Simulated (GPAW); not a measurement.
Computed results, one entry a study.

```xyz
5
Lattice="3.823 -3.824 0.000 3.823 3.824 0.000 -0.001 0.000 5.407" Properties=species:S:1:pos:R:3 pbc="T T T" subject="Near-edge structure at the K K edge of KCaCl3 (Cm)" method="X-ray absorption from dipole matrix elements to empty bands, plane-wave PAW LDA (and 1 further level or step)" program="GPAW 26.7.0" settings_of_one_run="absorber element K, edge K, core hole FCH, cutoff 430 eV, 4×4×4 k-mesh, smearing width 0.02 eV, charge keyword 0 e, hole distance 5.407 Å, k mesh spectrum 4×4×4, empty bands 97, core width tabulated 0.74 eV" cost="4 runs, 60 s in all on 4 MPI ranks of Intel Xeon 6975P-C (Granite Rapids), shared host (the runs of this entry)" notes="The holes are only 5.4 Å apart, so the shape is probably not converged with cell size; no larger cell was run here. The mesh is coarse (0.29 Å⁻¹ between points), so small maxima may be mesh ripples. The structure is a computed Materials Project entry and may be a hypothetical form." absorber_and_edge="K K, atom 2 of the ground-state input (counted from 1)" surroundings="7 Cl at 3.75 to 3.83 Å and 5 Cl at 3.88 to 3.89 Å (distorted cuboctahedral, site symmetry m)" highest_intensity_below_24_ev="4.7 eV above the zero, height 3.19" photon_energy_of_the_zero_with_the_added_terms="3593.0 eV (raw 3612.8 eV; LDA puts this hole about 11 eV below PBE, itself good to a few eV)"
Ca    3.807    0.000    2.623
K     7.630    0.000    5.406
Cl    5.715   -1.927    2.610
Cl    3.878    0.000    5.326
Cl    5.715    1.927    2.610
```

[Logs are printed without paths, hosts, clocks, repeated set-up lines and the standing remarks that a program may print on its own settings, such as how far it seeks lower states.]

[Hosts, paths, dates, database ids (printed as entryN), source tags and the programs' standing remarks are cut or masked in the printed files.]

[Lists of maxima count a maximum above −3 eV only where it reaches 4 % of the highest in the window and stands out from its surroundings by 2 % of it (1.5 % where it reaches 55 %); shoulders and weaker maxima are passed over, and of the rest the first, up to two pre-edge ones and the few strongest are named.]
